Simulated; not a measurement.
# S_F in K2TiF6 (P-3m1), charge 0, part 2 of 3

Wanted: the geometry of S_F at charge 0 in K2TiF6 (P-3m1), and the states that it brings. We take a cell of 54 host atoms with 1 F taken out and 1 S put in.

Plane-wave PAW DFT, PBEsol; relaxation and single points of a defect supercell.

So far: Starting point; Geometry, PBEsol.

### 2. Geometry, PBEsol (continued)

Level of this step: plane-wave PAW DFT, PBEsol; relaxation of all atoms of a defect supercell.

Relaxation path:

```
step  energy less that of the first step (eV)  largest force component (eV/Å)
   1                                   0.0000                         10.1818
   2                                  -2.8486                          2.2401
   3                                  -3.7521                          0.8666
   4                                  -4.0513                          0.3703
   5                                  -4.0675                          0.1528
   6                                  -4.0470                          0.2084
   7                                  -4.0760                          0.0372
   8                                  -4.0842                          0.0589
   9                                  -4.0874                          0.0438
  10                                  -4.0878                          0.0319
  11                                  -4.0876                          0.0471
  12                                  -4.0878                          0.0319
  13                                  -4.0876                          0.0471
  14                                  -4.0892                          0.0138
```

Relaxation steps 6, 11, 13 were tried and not accepted.

The atoms that moved most (Å, from the sites as typed, ahead of the random displacement, the mean shift of all atoms taken out):

```
atom      dx      dy      dz  length
  K6  -0.205   0.117  -0.322   0.399
 F12   0.190  -0.083   0.255   0.329
 S15  -0.141   0.059  -0.233   0.278
 F50   0.144  -0.123   0.187   0.266
 F54   0.112  -0.149   0.144   0.236
Ti36   0.113  -0.088   0.173   0.224
 F21   0.142   0.084  -0.088   0.187
  K2  -0.123  -0.134  -0.005   0.182
```

The largest force component ends at 0.0138 eV/Å, within the tolerance of 0.02 eV/Å. The energy fell by 4.09 eV, counted from the randomly displaced start.

Neighbours of S15 at the end:

```
atom  distance (Å)
Ti36         2.348
 F23         2.690
 F48         2.893
 F17         2.900
  K6         2.929
 F18         2.943
 F21         3.010
  K2         3.016
  K1         3.029
 F11         3.030
 F50         3.064
 F12         3.065
```

### 3. Single point

The relaxed structure is kept and the sampling changed to a 2×2×2 shifted mesh. This run also reports how far each state near the gap is spread, and the spin density at the nuclei.

The sampling is now a 2×2×2 shifted mesh.

Contents of q0_M1.point/input.yaml:

```yaml
crystal:
  checkpoint: "../q0_M1.relax.run"
  host: checkpoint
basis:
  ecutwfc: 420
  xc_grid: 2
hamiltonian:
  xc: pbesol
kpoints:
  mp_grid: { grid: [2, 2, 2], shift: [0.5, 0.5, 0.5] }
magnetization:
  spin_polarized: true
  initial_magnetization: 1
  spin_locking: { lock_magnetization: hard }
scf:
  occupations: { method: fermi_dirac, width: 0.01 }
  max_iter: 80
output:
  forces: true
  eigenvalues: true
  charged_corrections:
    epsilon: [2.35, 2.35, 2.3]
    static_epsilon: [9.46, 9.46, 10.69]
    defect_position: [0.666667, 0.491753, 0.38615]
  eigenstates: { localisation: true }
  populations: true
  efg: {}
  band_densities: [{ bands: [v1, v1] }, { bands: [c1, c1] }]
  write_density: true
  write_potential: true
  volumetric_format: npy
  elf: true
checkpoint:
  read: "../q0_M1.relax.run"
  write: "../q0_M1.point.run"
  compress: false
  write_wavefunctions: false
  write_every: 100000
```

On the command line:

```console
$ dft run input.yaml --threads 4 --pin off --max-ram 6594MiB --backend cpu --events-out ev --progress --plain --runs-dir out
```

Numbers of over 12 decimals in the logs are rounded to 6 here.

The program printed:

```text
[...]
crystal.checkpoint: the structure is that of <dir>, a `relax` run, at its step 14: its result, under pbesol at a charge of 0 e; 54 atoms read, 0 with a starting moment; crystal.structure_sha256 for this input is
[...]
Crystal: 54 atoms, lattice volume = 785.695 Å³
Basis set: ecut = 420 eV, 15427 PW (Γ), exchange–correlation on 144×144×128 points (8 copies of the dense FFT grid, shifted against one another)
Bands: 270, of which v1, the nominal top of the filled ones, is band 216 counted from 1 (215 counted from 0)
Symmetry: 1 space group operations
[...]
k-points: 4 of 8 (time reversal used)
[...]
Stability of the state it starts from, as read at its close in the collinear treatment: not read negative (Ritz values of 1 − χ₀K, real part plus size of imaginary part, from 0.77 to 0.86, by its mixing steps under no symmetry); [...]
Starting moments: Σ|m| = 1 μB on 54 of 54 sites; this step starts from the density that it was given
[...]
iter 1 solved again at ethr=2.25e-8 eV; its pass at ethr=3.10e-3 eV (dr2=9.69e-5 eV) is discarded
[...]
SCF iter   8: F=-62009.258007 eV  HF=-62009.258007 eV  |F-HF|=1.75e-9  |Δ(HF+E_count)|=  6.40e-10  Δρ=4.73e-7 (↑3.56e-7 ↓4.73e-7)  dr2=4.35e-9  dr2_m=2.32e-10  M=1.000 μB ∫|m|=1.095 μB  ethr=4.46e-12  ⟨swp⟩=6.0  Hψ=9765  notcnv=0
SCF 1 converged in 8 iterations: F = -62009.258007 eV  dr2 = 4.35e-9
[...]
SCF converged after 8 iterations
[...]
Magnetization: 1.0000 μB (216.0000 up, 215.0000 down)
Absolute magnetization: 1.0945 μB (∫|ρ↑−ρ↓|, with the PAW one-centre terms)
[...]
Per-site moments (μB) at R_I (Å): [(0.000902098, 1.106861), (0.00123073, 1.115184), (4.177873423440256e-5, 1.128172), [... 51 left out ...]
Free energy (F): -62009.258007 eV
[...]
Internal energy: -62009.258007 eV  (E = F + TS)
E sigma→0 (E₀):  -62009.258007 eV
Fermi energy:    4.675431 (↑ 5.376808, ↓ 4.675431) eV
[...]
--- Forces (eV/Å), atoms counted from 1 ---
  atom   1  K     -0.00137159     0.00479062     0.00613441
  atom   2  K      0.00412052    -0.00284386     0.00473737
  [... 9 atoms left out ...]
  atom  12  F     -0.00794439     0.00201986    -0.00970332
  [... 2 atoms left out ...]
  atom  15  S     -0.00676889    -0.00833922     0.00434857
  [... 1 atom left out ...]
  atom  17  F     -0.00571912     0.00569685    -0.00017702
  atom  18  F     -0.00027584     0.00542355    -0.00375209
  [... 4 atoms left out ...]
  atom  23  F      0.00218158    -0.00106060    -0.00447997
  [... 12 atoms left out ...]
  atom  36  Ti     0.00010854    -0.00601924     0.01687850
  [... 11 atoms left out ...]
  atom  48  F      0.01302431    -0.00306742     0.00840068
  [... 1 atom left out ...]
  atom  50  F     -0.00006670     0.00477170    -0.00949632
  [... 4 atoms left out ...]
  max |Σ_I F_I| component: 1.94e-5 eV/Å
--- PAW observables at the nuclei: V_zz in 10²¹ V/m², potentials from the cell's mean, atoms counted from 1 ---
  atom   1  K  V_zz =    -1.205004   η = 0.3971   by run symmetry: allowed
            electrostatic potential = -2065.108878 V   contact ρ = 34664.993513 e/Å³   contact ρ_s (e/Å³): all electrons +0.010641, valence +0.011336
  atom   2  K  V_zz =    -1.161016   η = 0.4677   by run symmetry: allowed
[...]
atom  12  F  V_zz =    +4.083390   η = 0.2858   by run symmetry: allowed
[...]
atom  15  S  V_zz =   +28.479733   η = 0.1597   by run symmetry: allowed
[...]
atom  17  F  V_zz =    +4.116019   η = 0.1769   by run symmetry: allowed
[...]
atom  18  F  V_zz =    +3.745662   η = 0.2687   by run symmetry: allowed
[...]
atom  23  F  V_zz =    +3.642083   η = 0.6714   by run symmetry: allowed
[...]
atom  36  Ti V_zz =    +1.534687   η = 0.3770   by run symmetry: allowed
[...]
atom  48  F  V_zz =    +3.917850   η = 0.7786   by run symmetry: allowed
[...]
atom  50  F  V_zz =    +4.166853   η = 0.4277   by run symmetry: allowed
[...]
--- Band table (eV; the first three rows and the last of 8) ---
[...]
[... further k-points left out ...]
--- Löwdin populations: 54 sites ---
  site symbol       q [e]    m [muB]
     0      K      8.1934     0.0004
     1      K      8.1927     0.0001
  [... 9 atoms left out ...]
    11      F      7.5092     0.0022
  [... 2 atoms left out ...]
    14      S      6.3098     0.8880
  [... 1 atom left out ...]
    16      F      7.4894     0.0245
    17      F      7.4743     0.0104
  [... 4 atoms left out ...]
    22      F      7.4788     0.0368
  [... 12 atoms left out ...]
    35     Ti     10.5903    -0.0149
  [... 11 atoms left out ...]
    47      F      7.4786     0.0276
  [... 1 atom left out ...]
    49      F      7.4969     0.0025
  [... 4 atoms left out ...]
  spilling = 0.003057 (of n_electrons = 431.000000)
--- Band densities, each state counted as filled ---
  window                                       electrons  max residual (eV)  cut levels
  bands: [v1, v1]                    1.000000 + 1.000000             2.2e-4           0
  bands: [c1, c1]                    1.000000 + 1.000000             6.4e-5           0
```

Elapsed: 2.2 min, on 4 threads of Arm Neoverse V2, shared host; peak memory 4.3 GiB; 8.8 min of CPU time.

Under PBEsol at a 2×2×2 shifted mesh the largest force component on this structure is 0.02 eV/Å.

From eigenstates.tsv, first k-point; energies on the run's zero. The participation number counts the atoms that a state is spread over, of 54; bands count from 0.

```
spin  band  energy (eV)  occupation  participation  largest share on  share
down   209        1.683        1.00           24.5               F54   0.08
down   210        1.725        1.00           12.3               F54   0.23
down   211        1.733        1.00           25.8               F14   0.07
down   212        1.762        1.00           15.6               F12   0.10
down   213        3.699        1.00            2.4               S15   0.63
down   214        4.336        1.00            1.8               S15   0.73
down   215        5.010        0.00            2.1               S15   0.69
down   216        6.727        0.00            3.6               Ti7   0.44
down   217        6.743        0.00            3.7               Ti7   0.45
down   218        6.750        0.00            4.6               Ti8   0.33
down   219        6.772        0.00            4.1               Ti8   0.41
  up   210        1.719        1.00           12.5               F54   0.23
  up   211        1.727        1.00           24.3               F14   0.07
  up   212        1.755        1.00           16.1               F49   0.09
  up   213        3.432        1.00            2.4               S15   0.63
  up   214        3.632        1.00            2.0               S15   0.70
  up   215        4.026        1.00            1.8               S15   0.74
  up   216        6.726        0.00            3.7               Ti7   0.43
  up   217        6.742        0.00            3.8               Ti7   0.45
  up   218        6.750        0.00            4.7               Ti8   0.32
  up   219        6.771        0.00            4.3               Ti8   0.40
  up   220        6.800        0.00            5.0               Ti8   0.34
```

Under PBEsol at the first k-point of a 2×2×2 shifted mesh, the highest filled state is spin down, spread over 2 of 54 atoms, and the lowest empty one, 0.67 eV above it, is spin down, spread over 2 of 54 atoms.

Valence electrons by atom (Löwdin), nearest atoms first, with the excess over far atoms of the same element, which can also hold differences between inequivalent host sites (the log counts sites from 0):

```
atom  distance from the centre (Å)  electrons  excess
 S15                          0.27      6.310       -
Ti36                          2.10     10.590   0.131
 F48                          2.65      7.479  -0.018
 F17                          2.77      7.489  -0.007
 F50                          2.84      7.497   0.001
 F23                          2.85      7.479  -0.017
 F12                          2.90      7.509   0.013
  K1                          3.03      8.193   0.016
```

The largest moments in the atoms' spheres: S15 0.53, F23 0.04, F48 0.03, F17 0.02, F18 0.01, Ti36 -0.01 μB.

Contact couplings A = (2/3) μ0 ge μB gN μN ρs / (2S h), for each element's most abundant magnetic isotope:

```
atom  isotope  distance from the centre (Å)  contact spin density (e/Å³)  A (MHz)
 F23      19F                          2.85                        0.315    196.6
 F18      19F                          3.05                        0.116     72.4
 F48      19F                          2.65                       0.0888     55.3
 F17      19F                          2.77                       0.0709     44.2
 F21      19F                          3.14                       0.0209     13.0
 F54      19F                          3.98                      -0.0172    -10.8
 S15      33S                          0.27                        0.133      6.8
 F11      19F                          3.16                      0.00883      5.5
 K33      39K                          3.11                        0.137      4.2
Ti36     47Ti                          2.10                       -0.103      3.9
```

Spin density in the bc plane at fractional x = 0.667, through the centre, with atoms of K and Ti and S and F within 0.45 Å of it.

Ten even steps from '_' (-0.01 e/Å³) to '@' (0.33 e/Å³), each cell a mean:
```
________________________________________________________
________________________________________________________
________________________________________________________
________________________________________________________
________________________________________________________
________________________________________________________
________________________________________________________
________________________________________________________
________________________________________________________
________________________________________________________
________________________________________________________
__________________________..........____________________
__________________________..==++--..____________________
__________________________..##@@**::..__________________
____________________....::..--##**::..__________________
____________________..--****........____________________
____________________..--##@@++..________________________
______________________..--==--..________________________
________________________......__________________________
________________________________________________________
________________________________________________________
________________________________________________________
________________________________________________________
________________________________________________________
```
Columns run along b (9.9 Å), rows up along c (9.3 Å). Atoms in or near the plane, at fractional coordinates: K at (0.00, 0.35), K at (0.69, 0.12), Ti at (0.33, 0.00), S at (0.50, 0.36), F at (0.18, 0.12), K at (0.00, 0.85), K at (0.67, 0.66), Ti at (0.32, 0.52), F at (0.49, 0.90), F at (0.15, 0.63).

Electrostatic potential energy in the bc plane at fractional x = 0.667, through the centre, with atoms of K and Ti and S and F within 0.45 Å of it. With pseudopotentials it is smooth inside the atoms' cores, unlike the true potential.

Ten even steps from '_' (-39 eV) to '@' (11 eV), each cell a mean:
```
%%%%@@@@@@@@##==..__..--##**##@@@@@@@@@@@@@@@@@@@@@@%%%%
--++##@@@@@@%%**==--==**==____++@@@@@@@@@@@@@@@@@@%%**==
__..++%%@@@@@@%%%%##%%%%--____--@@@@@@@@@@@@@@@@@@##--__
____==%%@@@@@@@@@@@@@@@@##----##@@@@@@@@@@@@@@@@@@##--__
..--**%%@@@@@@@@@@@@@@@@@@@@@@@@@@@@@@@@@@@@@@@@@@%%++..
**##%%@@@@@@@@@@@@@@@@@@@@@@@@@@@@%%****##%%@@@@@@@@%%**
%%@@@@@@%%@@@@@@@@@@@@@@@@@@@@@@##==....==##@@@@@@@@@@@@
@@@@@@++::==%%@@@@@@@@@@@@@@@@%%**::____..**%%@@@@@@@@@@
@@@@%%::____++%%####%%%%@@@@@@%%**::____::**%%@@@@@@@@@@
@@@@@@==....**++----==##%%@@@@@@%%++----++%%@@@@@@@@@@@@
@@@@@@%%####**--..__..++%%@@@@@@@@%%####%%@@@@@@@@@@@@@@
@@@@@@@@@@%%**::____..==%%@@@@@@@@@@@@@@@@@@@@@@@@@@@@@@
%%%%@@@@@@%%##--....::**%%####%%%%@@@@@@@@@@@@@@@@@@%%%%
--++##@@@@@@%%##++++**##**--::--##@@@@@@@@@@@@@@@@%%**==
__..**%%@@@@@@@@%%%%%%##==..::..==%%@@@@@@@@@@@@@@##--__
____++%%@@@@@@@@@@@@@@%%--..::..==%%@@@@@@@@@@@@@@##::__
..--**%%@@@@@@@@@@@@@@%%**::::--##@@@@@@@@@@@@@@@@%%==..
**##%%@@@@@@@@@@@@@@@@@@%%####%%@@@@@@@@@@@@@@@@@@%%%%**
%%@@@@@@@@@@@@@@@@@@@@@@@@@@@@@@@@%%######%%@@@@@@@@@@@@
@@@@@@%%++==##@@@@@@@@@@@@@@@@@@%%##--::--**%%@@@@@@@@@@
@@@@@@++____::%%%%%%%%@@@@@@@@@@%%==______--##@@@@@@@@@@
@@@@@@**..__--##++==++##%%@@@@@@%%==______--##@@@@@@@@@@
@@@@@@@@**++**==::....==##@@@@@@%%##--::--**%%@@@@@@@@@@
@@@@@@@@@@@@##--______--##%%@@@@@@%%%%####%%@@@@@@@@@@@@
```
Columns run along b (9.9 Å; values clipped at the 3rd and 97th percentile), rows up along c (9.3 Å). Atoms in or near the plane, at fractional coordinates: K at (0.00, 0.35), K at (0.69, 0.12), Ti at (0.33, 0.00), S at (0.50, 0.36), F at (0.18, 0.12), K at (0.00, 0.85), K at (0.67, 0.66), Ti at (0.32, 0.52), F at (0.49, 0.90), F at (0.15, 0.63).

(Part 2 of 3 ends here.)

[Logs are printed without paths, hosts, clocks, repeated set-up lines and the standing remarks that a program may print on its own settings, such as how far it seeks lower states.]

[Hosts, paths, dates, database ids (printed as entryN), source tags and the programs' standing remarks are cut or masked in the printed files.]

[A defect's name tells the site on which it was built; relaxed atoms can leave that site.]

[For some hosts the program warned that the k-mesh of the response run may be too coarse for force constants and the static dielectric constant; such warnings are not shown here.]
